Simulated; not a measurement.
## Tl_Mg (+1) in a 54-atom cell of MgO (Fm-3m)

One charge state (+1) of a substitutional impurity in MgO (Fm-3m), run in a cell of 54 host atoms with 1 Mg taken out and 1 Tl put in.

Method: plane-wave PAW DFT, r2SCAN; relaxation and single points of a defect supercell at fixed charge in a uniform background.

### 1. Starting point

The cell holds 54 atoms: 26 Mg, 27 O and 1 Tl. Cell: a = 8.925 Å, b = 8.925 Å, c = 8.925 Å, α = 60.0°, β = 60.0°, γ = 60.0°. It derives from MgO (space group Fm-3m). Nearest the centre at fractional (0.667, 0.667, 0.333): Tl51 at 0.00 Å, O28 at 2.10 Å, O44 at 2.10 Å, O32 at 2.10 Å, O34 at 2.10 Å, O46 at 2.10 Å, O50 at 2.10 Å, Mg9 at 2.98 Å. The cell carries charge +1.

As a file:

```xyz
54
Lattice="0.0000 6.3112 6.3112 6.3112 0.0000 6.3112 6.3112 6.3112 0.0000" Properties=species:S:1:pos:R:3 pbc="T T T"
Mg    0.0000    0.0000    0.0000
O     2.1037    2.1037    2.1037
Mg    2.1037    2.1037    0.0000
O     4.2075    4.2075    2.1037
Mg    4.2075    4.2075    0.0000
O     6.3112    6.3112    2.1037
Mg    2.1037    0.0000    2.1037
O     4.2075    2.1037    4.2075
Mg    4.2075    2.1037    2.1037
O     6.3112    4.2075    4.2075
Mg    6.3112    4.2075    2.1037
O     8.4150    6.3112    4.2075
Mg    4.2075    0.0000    4.2075
O     6.3112    2.1037    6.3112
Mg    6.3112    2.1037    4.2075
O     8.4150    4.2075    6.3112
Mg    8.4150    4.2075    4.2075
O    10.5187    6.3112    6.3112
Mg    0.0000    2.1037    2.1037
O     2.1037    4.2075    4.2075
Mg    2.1037    4.2075    2.1037
O     4.2075    6.3112    4.2075
Mg    4.2075    6.3112    2.1037
O     6.3112    8.4150    4.2075
Mg    2.1037    2.1037    4.2075
O     4.2075    4.2075    6.3112
Mg    4.2075    4.2075    4.2075
O     6.3112    6.3112    6.3112
Mg    6.3112    6.3112    4.2075
O     8.4150    8.4150    6.3112
Mg    4.2075    2.1037    6.3112
O     6.3112    4.2075    8.4150
Mg    6.3112    4.2075    6.3112
O     8.4150    6.3112    8.4150
Mg    8.4150    6.3112    6.3112
O    10.5187    8.4150    8.4150
Mg    0.0000    4.2075    4.2075
O     2.1037    6.3112    6.3112
Mg    2.1037    6.3112    4.2075
O     4.2075    8.4150    6.3112
Mg    4.2075    8.4150    4.2075
O     6.3112   10.5187    6.3112
Mg    2.1037    4.2075    6.3112
O     4.2075    6.3112    8.4150
Mg    4.2075    6.3112    6.3112
O     6.3112    8.4150    8.4150
Mg    6.3112    8.4150    6.3112
O     8.4150   10.5187    8.4150
Mg    4.2075    4.2075    8.4150
O     6.3112    6.3112   10.5187
Tl    6.3112    6.3112    8.4150
O     8.4150    8.4150   10.5187
Mg    8.4150    8.4150    8.4150
O    10.5187   10.5187   10.5187
```

Known beforehand: the electronic dielectric constant, 3.24, and the static one, 10.37, from a response run on this crystal (DFPT, PBEsol) at that run's own cell.

The cell's shortest repeat is 8.9 Å.

The run is spin-polarised, with the moment locked to 2 μB.

### 2. Geometry, r2SCAN

Random displacements of about 0.05 Å break the site symmetry at the start, so that the relaxation can reach a distorted minimum if there is one. Forces are taken at one point at (¼, ¼, ¼). The cell holds 1 electron fewer than the neutral one, with a uniform background that keeps it neutral on the whole. The moment is locked at 2 μB to get this spin state; other moments, where tried, are runs of their own.

qp1_M2.relax/input.yaml reads:

```yaml
crystal:
  lattice:
    - [0.0, 2.10374764, 2.10374764]
    - [2.10374764, 0.0, 2.10374764]
    - [2.10374764, 2.10374764, 0.0]
  atoms:
    - { symbol: Mg, position: [0.0, 0.0, 0.0] }
    - { symbol: O, position: [0.5, 0.5, 0.5] }
  supercell: [3, 3, 3]
  defects: [{ substitution: { at: 50, symbol: Tl } }]
total_charge: 1
basis:
  ecutwfc: 500
  xc_grid: 2
hamiltonian:
  xc: r2scan
  pseudopotentials: { kind: paw, paw: { folder: soft_1 } }
kpoints:
  mp_grid: { grid: [1, 1, 1], shift: [0.25, 0.25, 0.25] }
magnetization:
  spin_polarized: true
  initial_magnetization: 2
  spin_locking: { lock_magnetization: hard }
scf:
  occupations: { method: fixed }
  max_iter: 60
output:
  forces: true
  charged_corrections: { epsilon: 3.24, static_epsilon: 10.37 }
relax:
  f_tol: 0.02
  max_steps: 80
  random_displacement: { amplitude: 0.05, seed: 1862 }
checkpoint:
  write: "../qp1_M2.relax.run"
  compress: false
  write_wavefunctions: true
  write_every: 100000
```

The run is started by

```bash
dft run input.yaml --threads 4 --pin off --max-ram 7536MiB --backend cpu --events-out ev --progress --plain --runs-dir out
```

Numbers of over 12 decimals in the logs are rounded to 6 here.

The log of the run:

```text
[... repeated set-up lines and file paths are left out, and long positions are rounded to six places ...]
Warning: This run holds its total moment fixed (magnetization.spin_locking.lock_magnetization: hard) and mixes its density by anderson or broyden (scf.mixing.algorithm, typed or taken by auto). [...]
Engine: dft, aarch64-unknown-linux-gnu
Pseudopotentials: kind: paw
Pseudopotential: Mg, paw, valence charge 10, recommended cutoff 500 eV (meta_gga), soft_1/Mg.paw
Pseudopotential: O, paw, valence charge 6, recommended cutoff 500 eV (meta_gga), soft_1/O.paw
Pseudopotential: Tl, paw, valence charge 13, recommended cutoff 500 eV (meta_gga), soft_1/Tl.paw
Functional definition: r2SCAN
  parameter k0 = 0.174
  parameter k1 = 0.065
  parameter a1 = 4.9479
  exchange = r2scan_x(k0 = k0, k1 = k1, a1 = a1)
  correlation = r2scan_c
Crystal: 54 atoms, lattice volume = 502.776 Å³
Basis set: ecut = 500 eV, 12675 PW (Γ), exchange–correlation on 144×144×144 points (8 copies of the dense FFT grid, shifted against one another)
Bands: 272, of which v1, the nominal top of the filled ones, is band 217 counted from 1 (216 counted from 0)
Symmetry: 1 space group operations
k-points: 1
Non-local potential: Mg, projectors of the file, l = 0: 3, l = 1: 2, l = 2: 1
Non-local potential: O, projectors of the file, l = 0: 2, l = 1: 2, l = 2: 1
Non-local potential: Tl, projectors of the file, l = 0: 2, l = 1: 2, l = 2: 2, l = 3: 1
PAW form: soft (Blöchl's): semilocal exchange-correlation on the pseudo side does not see the compensation charge
PAW frozen core: Mg, regenerated for the run's functional (the file was generated under x = pbe(κ = 0.804, μ = 0.219515), c = pbe(β = 0.066725))
PAW frozen core: O, regenerated for the run's functional (the file was generated under x = pbe(κ = 0.804, μ = 0.219515), c = pbe(β = 0.066725))
PAW frozen core: Tl, regenerated for the run's functional (the file was generated under x = pbe(κ = 0.804, μ = 0.219515), c = pbe(β = 0.066725))
PAW one-centre angular grid: Mg, 302 points (default); XC on 224 Gauss nodes
PAW one-centre angular grid: O, 302 points (default); XC on 160 Gauss nodes
PAW one-centre angular grid: Tl, 590 points (default); XC on 160 Gauss nodes
Initial density: superposition of atomic densities (chi_scale 0.1, normalization cell, long waves kept (reshape's long-wave potential 0.09 eV rms))
Starting moments: Σ|m| = 2 μB on 54 of 54 sites
Initial wavefunctions: pseudopotential atomic-orbital guess
Functional: x = r2scan, c = r2scan; τ floored in thin density (d = 2e-4 eV/Å³)
SCF iter   1: F=—  HF=-76974.828234 eV  |F-HF|=—  |Δ(HF+E_count)|=         —  Δρ=4.66e-2 (↑3.84e-2 ↓4.66e-2)  dr2=1.97e1  dr2_τ=4.91e-1  dr2_m=2.97e-1  M=2.000 μB ∫|m|=2.001 μB  β_m=1.20  ethr=3.10e-3  ⟨swp⟩=5.0  Hψ=1570  notcnv=0  defer=100
preconditioner: auto → Resta (q_TF=auto, 2.662 Å⁻¹)  ε∞=3.1  [insulator: Δε(μ)=0.114 eV  Ē_g=17.143 eV  n_scr=168 (ndim 8)  ℏωp=24.9 eV  f_vac=0.000  ε∞_Penn≈3.1]
spin=Collinear: Resta preconditioning applied to the charge; magnetization (m = ρ↑ − ρ↓) channel mixes plain (no charge-response kernel on spin).
SCF iter   2: F=—  HF=-76979.832518 eV  |F-HF|=—  |Δ(HF+E_count)|=    5.00e0  Δρ=2.98e-2 (↑2.98e-2 ↓2.86e-2)  dr2=9.98e0  dr2_τ=8.48e-2  dr2_m=7.43e-3  M=2.000 μB ∫|m|=2.052 μB  β_m=1.20  ethr=3.10e-3  ⟨swp⟩=3.0  Hψ=1023  notcnv=0  defer=103  κ⁻¹=1.0e0(r=1)
SCF iter   3: F=—  HF=-76983.552295 eV  |F-HF|=—  |Δ(HF+E_count)|=    3.72e0  Δρ=1.71e-2 (↑9.96e-3 ↓1.71e-2)  dr2=2.45e0  dr2_τ=4.51e-2  dr2_m=1.82e-1  M=2.000 μB ∫|m|=2.096 μB  β_m=1.20  ethr=2.30e-3  ⟨swp⟩=2.0  Hψ=838  notcnv=0  defer=104  κ⁻¹=1.2e-1(r=2)
SCF iter   4: F=—  HF=-76984.221441 eV  |F-HF|=—  |Δ(HF+E_count)|=   6.69e-1  Δρ=7.55e-3 (↑7.54e-3 ↓7.55e-3)  dr2=8.67e-1  dr2_τ=1.32e-2  dr2_m=1.51e-3  M=2.000 μB ∫|m|=2.074 μB  β_m=1.20  ethr=5.65e-4  ⟨swp⟩=2.0  Hψ=636  notcnv=0  defer=105  κ⁻¹=7.7e-2(r=3)
SCF iter   5: F=—  HF=-76984.875643 eV  |F-HF|=—  |Δ(HF+E_count)|=   6.54e-1  Δρ=1.34e-2 (↑3.67e-3 ↓1.34e-2)  dr2=1.00e0  dr2_τ=2.93e-2  dr2_m=2.04e-1  M=2.000 μB ∫|m|=2.087 μB  β_m=1.20  ethr=2.00e-4  ⟨swp⟩=2.0  Hψ=733  notcnv=0  defer=106  κ⁻¹=1.3e-2(r=4)
SCF iter   6: F=—  HF=-76984.855957 eV  |F-HF|=—  |Δ(HF+E_count)|=   1.97e-2  Δρ=7.55e-3 (↑3.02e-3 ↓7.55e-3)  dr2=3.52e-1  dr2_τ=7.60e-3  dr2_m=5.41e-2  M=2.000 μB ∫|m|=2.074 μB  β_m=1.20  ethr=2.00e-4  ⟨swp⟩=2.0  Hψ=605  notcnv=0  defer=106  κ⁻¹=3.2e-3(r=5)
SCF iter   7: F=—  HF=-76984.858581 eV  |F-HF|=—  |Δ(HF+E_count)|=   2.62e-3  Δρ=4.08e-3 (↑2.12e-3 ↓4.08e-3)  dr2=1.14e-1  dr2_τ=2.18e-3  dr2_m=1.37e-2  M=2.000 μB ∫|m|=2.066 μB  β_m=1.20  ethr=8.10e-5  ⟨swp⟩=2.5  Hψ=710  notcnv=0  defer=106  κ⁻¹=1.9e-3(r=6)
SCF iter   8: F=—  HF=-76984.862452 eV  |F-HF|=—  |Δ(HF+E_count)|=   3.87e-3  Δρ=2.42e-3 (↑1.91e-3 ↓2.42e-3)  dr2=5.38e-2  dr2_τ=7.08e-4  dr2_m=1.38e-3  M=2.000 μB ∫|m|=2.065 μB  β_m=1.20  ethr=2.63e-5  ⟨swp⟩=2.0  Hψ=564  notcnv=0  defer=106  κ⁻¹=6.5e-4(r=7)
SCF iter   9: F=—  HF=-76984.895755 eV  |F-HF|=—  |Δ(HF+E_count)|=   3.33e-2  Δρ=1.00e-2 (↑7.57e-4 ↓1.00e-2)  dr2=5.70e-1  dr2_τ=1.26e-2  dr2_m=1.16e-1  M=2.000 μB ∫|m|=2.079 μB  β_m=1.20  ethr=1.24e-5  ⟨swp⟩=3.0  Hψ=887  notcnv=0  defer=106  κ⁻¹=1.5e-4(r=8)
SCF iter  10: F=—  HF=-76984.882565 eV  |F-HF|=—  |Δ(HF+E_count)|=   1.32e-2  Δρ=3.77e-3 (↑5.77e-4 ↓3.77e-3)  dr2=8.37e-2  dr2_τ=1.76e-3  dr2_m=1.62e-2  M=2.000 μB ∫|m|=2.064 μB  β_m=1.20  ethr=1.24e-5  ⟨swp⟩=2.5  Hψ=637  notcnv=0  defer=106  κ⁻¹=1.7e-4(r=8)
SCF iter  11: F=—  HF=-76984.883767 eV  |F-HF|=—  |Δ(HF+E_count)|=   1.20e-3  Δρ=2.49e-3 (↑3.71e-4 ↓2.49e-3)  dr2=3.59e-2  dr2_τ=7.74e-4  dr2_m=7.15e-3  M=2.000 μB ∫|m|=2.063 μB  β_m=1.20  ethr=1.24e-5  ⟨swp⟩=2.0  Hψ=564  notcnv=0  defer=106  κ⁻¹=2.1e-4(r=8)
SCF iter  12: F=—  HF=-76984.884575 eV  |F-HF|=—  |Δ(HF+E_count)|=   8.09e-4  Δρ=2.10e-3 (↑2.50e-4 ↓2.10e-3)  dr2=2.53e-2  dr2_τ=5.15e-4  dr2_m=5.04e-3  M=2.000 μB ∫|m|=2.062 μB  β_m=1.20  ethr=8.27e-6  ⟨swp⟩=2.0  Hψ=450  notcnv=0  defer=106  κ⁻¹=1.9e-4(r=8)
SCF iter  13: F=—  HF=-76984.884915 eV  |F-HF|=—  |Δ(HF+E_count)|=   3.39e-4  Δρ=1.20e-3 (↑1.91e-4 ↓1.20e-3)  dr2=8.48e-3  dr2_τ=1.81e-4  dr2_m=1.73e-3  M=2.000 μB ∫|m|=2.065 μB  β_m=1.20  ethr=5.83e-6  ⟨swp⟩=2.0  Hψ=559  notcnv=0  defer=106  κ⁻¹=4.7e-4(r=8)
SCF iter  14: F=—  HF=-76984.885625 eV  |F-HF|=—  |Δ(HF+E_count)|=   7.10e-4  Δρ=9.30e-4 (↑1.20e-4 ↓9.30e-4)  dr2=5.14e-3  dr2_τ=1.06e-4  dr2_m=1.01e-3  M=2.000 μB ∫|m|=2.064 μB  β_m=1.20  ethr=1.95e-6  ⟨swp⟩=1.0  Hψ=492  notcnv=0  defer=98  κ⁻¹=3.6e-5(r=8)
[...]
SCF iter   7: F=—  HF=-76987.753108 eV  |F-HF|=—  |Δ(HF+E_count)|=   3.49e-7  Δρ=8.88e-5 (↑1.48e-5 ↓8.88e-5)  dr2=4.43e-5  dr2_τ=1.08e-6  dr2_m=9.71e-6  M=2.000 μB ∫|m|=2.178 μB  β_m=1.20  ethr=1.48e-8  ⟨swp⟩=2.0  Hψ=601  notcnv=0  defer=100  κ⁻¹=2.8e-5(r=6)
SCF iter   8: F=—  HF=-76987.753108 eV  |F-HF|=—  |Δ(HF+E_count)|=   5.54e-7  Δρ=4.45e-5 (↑9.94e-6 ↓4.45e-5)  dr2=1.18e-5  dr2_τ=2.52e-7  dr2_m=2.17e-6  M=2.000 μB ∫|m|=2.178 μB  β_m=1.20  ethr=1.02e-8  ⟨swp⟩=1.5  Hψ=555  notcnv=0  defer=100  κ⁻¹=1.4e-5(r=7)
SCF iter   9: F=—  HF=-76987.753107 eV  |F-HF|=—  |Δ(HF+E_count)|=   8.80e-8  Δρ=1.47e-5 (↑6.26e-6 ↓1.47e-5)  dr2=1.35e-6  dr2_τ=2.41e-8  dr2_m=1.60e-7  M=2.000 μB ∫|m|=2.178 μB  β_m=1.20  ethr=2.73e-9  ⟨swp⟩=1.5  Hψ=557  notcnv=0  defer=100  κ⁻¹=3.2e-6(r=8)
SCF iter  10: F=—  HF=-76987.753108 eV  |F-HF|=—  |Δ(HF+E_count)|=   1.47e-7  Δρ=1.07e-5 (↑3.23e-6 ↓1.07e-5)  dr2=6.60e-7  dr2_τ=1.16e-8  dr2_m=1.05e-7  M=2.000 μB ∫|m|=2.178 μB  β_m=1.20  ethr=3.10e-10  ⟨swp⟩=1.5  Hψ=445  notcnv=0  defer=100  κ⁻¹=1.6e-6(r=8)
SCF iter  11: F=—  HF=-76987.753108 eV  |F-HF|=—  |Δ(HF+E_count)|=   4.20e-8  Δρ=8.53e-6 (↑1.70e-6 ↓8.53e-6)  dr2=4.27e-7  dr2_τ=7.65e-9  dr2_m=7.41e-8  M=2.000 μB ∫|m|=2.178 μB  β_m=1.20  ethr=1.52e-10  ⟨swp⟩=1.5  Hψ=445  notcnv=0  defer=100  κ⁻¹=1.2e-6(r=8)
SCF iter  12: F=—  HF=-76987.753108 eV  |F-HF|=—  |Δ(HF+E_count)|=   4.32e-9  Δρ=2.52e-6 (↑4.86e-7 ↓2.52e-6)  dr2=3.57e-8  dr2_τ=7.58e-10  dr2_m=6.72e-9  M=2.000 μB ∫|m|=2.178 μB  β_m=1.20  ethr=2.30e-11  ⟨swp⟩=2.0  Hψ=1519  notcnv=0  κ⁻¹=2.6e-5(r=8)
SCF iter  13: F=-76987.753108 eV  HF=-76987.753108 eV  |F-HF|=1.00e-9  |Δ(HF+E_count)|=  1.02e-10  Δρ=4.12e-7 (↑3.93e-7 ↓4.12e-7)  dr2=1.36e-9  dr2_τ=3.75e-11  dr2_m=1.00e-11  M=2.000 μB ∫|m|=2.178 μB  ethr=8.23e-12  ⟨swp⟩=2.5  Hψ=976  notcnv=0
SCF 9 converged in 13 iterations: F = -76987.753108 eV  dr2 = 1.36e-9
relax step   9: F+E_penalty+E_count = -76987.75310761 eV  Δ(F+E_penalty+E_count) = -6.470e-5 eV  max|allowed force component| = 6.445e-3 eV/Å  Δτ_max = 0.0024 Å  (13 SCF iters, accepted)
NSCF: frozen V_eff on 1 k-points
the band table was solved once a step of the walk had ended and its energy, with any forces and stress, was formed, with the checks that follow a solve (2270 applications of the Hamiltonian). They found nothing against the state; [...]
iter 1 solved again at ethr=1.00e-12 eV; its pass at ethr=3.10e-3 eV (dr2=1.43e-9 eV) is discarded
SCF iter   1: F=—  HF=-76987.753108 eV  |F-HF|=—  |Δ(HF+E_count)|=         —  Δρ=4.13e-7 (↑3.91e-7 ↓4.13e-7)  dr2=1.36e-9  dr2_τ=3.72e-11  dr2_m=1.09e-11  M=2.000 μB ∫|m|=2.178 μB  β_m=1.20  ethr=1.00e-12  ⟨swp⟩=2.0  Hψ=1724  notcnv=0
SCF iter   2: F=-76987.753108 eV  HF=-76987.753108 eV  |F-HF|=5.53e-10  |Δ(HF+E_count)|=  5.09e-10  Δρ=3.29e-7 (↑2.96e-7 ↓3.29e-7)  dr2=8.32e-10  dr2_τ=2.07e-11  dr2_m=1.07e-11  M=2.000 μB ∫|m|=2.178 μB  ethr=1.00e-12  ⟨swp⟩=2.0  Hψ=792  notcnv=0
SCF 10 converged in 2 iterations: F = -76987.753108 eV  dr2 = 8.32e-10
NSCF: frozen V_eff on 1 k-points
the band table was solved once a step of the walk had ended and its energy, with any forces and stress, was formed, with the checks that follow a solve (1581 applications of the Hamiltonian). They found nothing against the state; [...]
SCF converged after 2 iterations
Stability not checked: this state was not tested for a lower state beside it, because the mixer in use, unlike msr1, does not test its closes by its own steps (another_mixer; see scf.mixing.algorithm and scf.lower_state_search)
Magnetization: 2.0000 μB (218.0000 up, 216.0000 down)
Absolute magnetization: 2.1592 μB (∫|ρ↑−ρ↓|, with the PAW one-centre terms)
Spin contamination: 0.0053 ħ² per cell (⟨S²⟩ above its minimum at these occupations)
Per-site moments (μB) at R_I (Å): [(0.00339472, 0.814593), (0.023859, 0.856511), (-0.000147705, 0.866242), [... 51 left out ...]
Free energy (F): -76987.753108 eV
Harris-Foulkes:  -76987.753108 eV  (|F-HF|=5.53e-10)
Internal energy: -76987.753108 eV  (E = F + TS)
E sigma→0 (E₀):  -76987.753108 eV
Fermi energy:    9.737866 (↑ 11.260110, ↓ 8.180288) eV
--- Per-component energies (eV) ---
  E_band       = -7945.572449
  E_kinetic    = 6800.836322
  E_local      = -44667.394492  (includes V_loc(G=0)·N_el)
  E_nonlocal   = 6784.877739
  E_hartree    = 14893.472709
  E_xc         = -2805.094763
  E_vxc        = -3924.410792  (∫ρ·V_xc dr)
  E_paw        = -22580.213822  (= ΣΔE_a)
  E_vpaw       = -2977.559494  (= ΣTr[D̂ρ^β])
  E_aug_tail   = 0.007216  (compensation charges beyond the density's cutoff)
  E_vtau       = 251.125609  (kinetic-family band-sum trace: ∫τ·v_τ [+ j·A + Jᵃ·Aᵃ] dr)
  E_ewald      = -35413.739750
  E_core_change = -0.504267  (= ΣΔE_core)
  E_smearing   = -0.000000  (= −TS)
  E_closure    = 0.000000  (closes the sum)
  E_deformation_potential = 18.765944  (in the stress; not in F)
  Σ components = -76987.753108   (vs F -76987.753108, Δ=0.00e0)
--- Forces (eV/Å), atoms counted from 1 ---
  atom   1  Mg    -0.00035375     0.00082399    -0.00196596
  atom   2  O     -0.00194765     0.00209634    -0.00237238
  [... 25 atoms left out ...]
  atom  28  O     -0.00174044     0.00031461     0.00112008
  [... 3 atoms left out ...]
  atom  32  O      0.00176304     0.00435977    -0.00159284
  [... 1 atom left out ...]
  atom  34  O      0.00248213    -0.00157398     0.00178808
  atom  35  Mg    -0.00108658     0.00090102     0.00029047
  [... 8 atoms left out ...]
  atom  44  O      0.00018399     0.00083830    -0.00146817
  [... 1 atom left out ...]
  atom  46  O     -0.00039684    -0.00642181    -0.00079993
  atom  47  Mg     0.00153126    -0.00100303    -0.00176897
  [... 2 atoms left out ...]
  atom  50  O      0.00171377     0.00143979     0.00074279
  atom  51  Tl    -0.00310911     0.00313295    -0.00151534
  [... 1 atom left out ...]
  atom  53  Mg     0.00425475     0.00013130    -0.00024567
  [... 1 atom left out ...]
  max |Σ_I F_I| component: 1.17e-2 eV/Å
--- Charged-cell corrections in eV (Makov–Payne, q = +1.000 e, ε = 10.370) ---
  F (periodic)     = -76987.753108  (uncorrected; the corrections below are reported, never added to it)
  E_corr1          = +0.252188  (monopole, q²α_M/2εL)
  F Makov-Payne    = -76987.500920  (F + E_corr1; no measured alignment; for a localised charge, not one spread in a band: unchecked)
  no potential alignment in this run, which stands beside a crystal: run the host's input off dft write-host-input, and read the two finished runs by dft place-levels (neither reads a slab, a wire or a sheet, whose cell leaves a vacuum)
--- Band table (eV) ---
  k-point 0 ↑: bands = ["-66.8422", "-66.8360", "-66.8345", "-66.8326", [... 264 left out ...] "21.6869", "21.8545", "21.8789", "21.9165"]
  k-point 0 ↓: bands = ["-66.8427", "-66.8364", "-66.8349", "-66.8333", [... 264 left out ...] "21.7273", "21.8917", "21.9334", "21.9836"]
--- Relaxed structure (9 steps of the walk, 8 accepted, 0 SCFs on fresh bases) ---
  F+E_penalty+E_count = -76987.75310761 eV   max|allowed force component| = 6.445e-3 eV/Å
  atoms:
    - { symbol: Mg, position: [0.003665, 0.003018, -0.003341] }
    - { symbol: O, position: [0.165860, 0.166802, 0.166317] }
    [... 25 atoms left out ...]
    - { symbol: O, position: [0.483740, 0.487548, 0.513764] }
    [... 3 atoms left out ...]
    - { symbol: O, position: [0.486701, 0.846836, 0.150705] }
    [... 1 atom left out ...]
    - { symbol: O, position: [0.486301, 0.844820, 0.516237] }
    - { symbol: Mg, position: [0.328365, 0.666169, 0.671670] }
    [... 8 atoms left out ...]
    - { symbol: O, position: [0.846701, 0.484652, 0.154103] }
    [... 1 atom left out ...]
    - { symbol: O, position: [0.849412, 0.485530, 0.513307] }
    - { symbol: Mg, position: [0.666986, 0.327870, 0.671935] }
    [... 2 atoms left out ...]
    - { symbol: O, position: [0.846016, 0.847775, 0.153277] }
    - { symbol: Tl, position: [0.666376, 0.666249, 0.333649] }
    [... 1 atom left out ...]
    - { symbol: Mg, position: [0.667648, 0.664750, 0.671909] }
    [... 1 atom left out ...]
```

Run time: 5.8 min. Hardware: 4 threads of Arm Neoverse V1, shared host; peak memory 2.5 GiB; 23 min of CPU time.

Step by step:

```
step  energy less that of the first step (eV)  largest force component (eV/Å)
   1                                   0.0000                          4.1961
   2                                  -2.4247                          1.3367
   3                                  -2.8589                          0.1227
   4                                  -2.8311                          0.2944
   5                                  -2.8664                          0.0328
   6                                  -2.8665                          0.0495
   7                                  -2.8672                          0.0112
   8                                  -2.8673                          0.0058
   9                                  -2.8673                          0.0064
```

Relaxation step 4 was tried and not accepted.

The atoms that moved most (Å, from the sites as typed, ahead of the random displacement, the mean shift of all atoms taken out):

```
atom      dx      dy      dz  length
 O46  -0.006   0.185   0.014   0.186
 O32  -0.014  -0.185   0.006   0.186
 O28   0.010  -0.016  -0.177   0.178
 O34   0.176   0.016  -0.010   0.177
 O50   0.008  -0.005   0.175   0.176
 O44  -0.175   0.005  -0.008   0.175
Mg23   0.048  -0.002   0.003   0.048
Mg29  -0.003   0.003  -0.047   0.048
```

The largest force component ends at 0.0064 eV/Å, within the tolerance of 0.02 eV/Å. The energy fell by 2.87 eV, counted from the randomly displaced start.

Neighbours of Tl51 at the end:

| atom | distance (Å) |
| --- | --- |
| O44 | 2.279 |
| O50 | 2.279 |
| O34 | 2.279 |
| O28 | 2.281 |
| O32 | 2.289 |
| O46 | 2.289 |
| Mg37 | 3.017 |
| Mg35 | 3.017 |
| Mg9 | 3.018 |
| Mg53 | 3.018 |
| Mg33 | 3.018 |
| Mg15 | 3.019 |
| Mg49 | 3.019 |
| Mg21 | 3.019 |
| Mg47 | 3.020 |
| Mg13 | 3.020 |

(Continued in part 2 of 2.)

[Logs are printed without paths, hosts, clocks, repeated set-up lines and the standing remarks that a program may print on its own settings, such as how far it seeks lower states.]

[Hosts, paths, dates, database ids (printed as entryN), source tags and the programs' standing remarks are cut or masked in the printed files.]

[A defect's name tells the site on which it was built; relaxed atoms can leave that site.]

[For some hosts the program warned that the k-mesh of the response run may be too coarse for force constants and the static dielectric constant; such warnings are not shown here.]
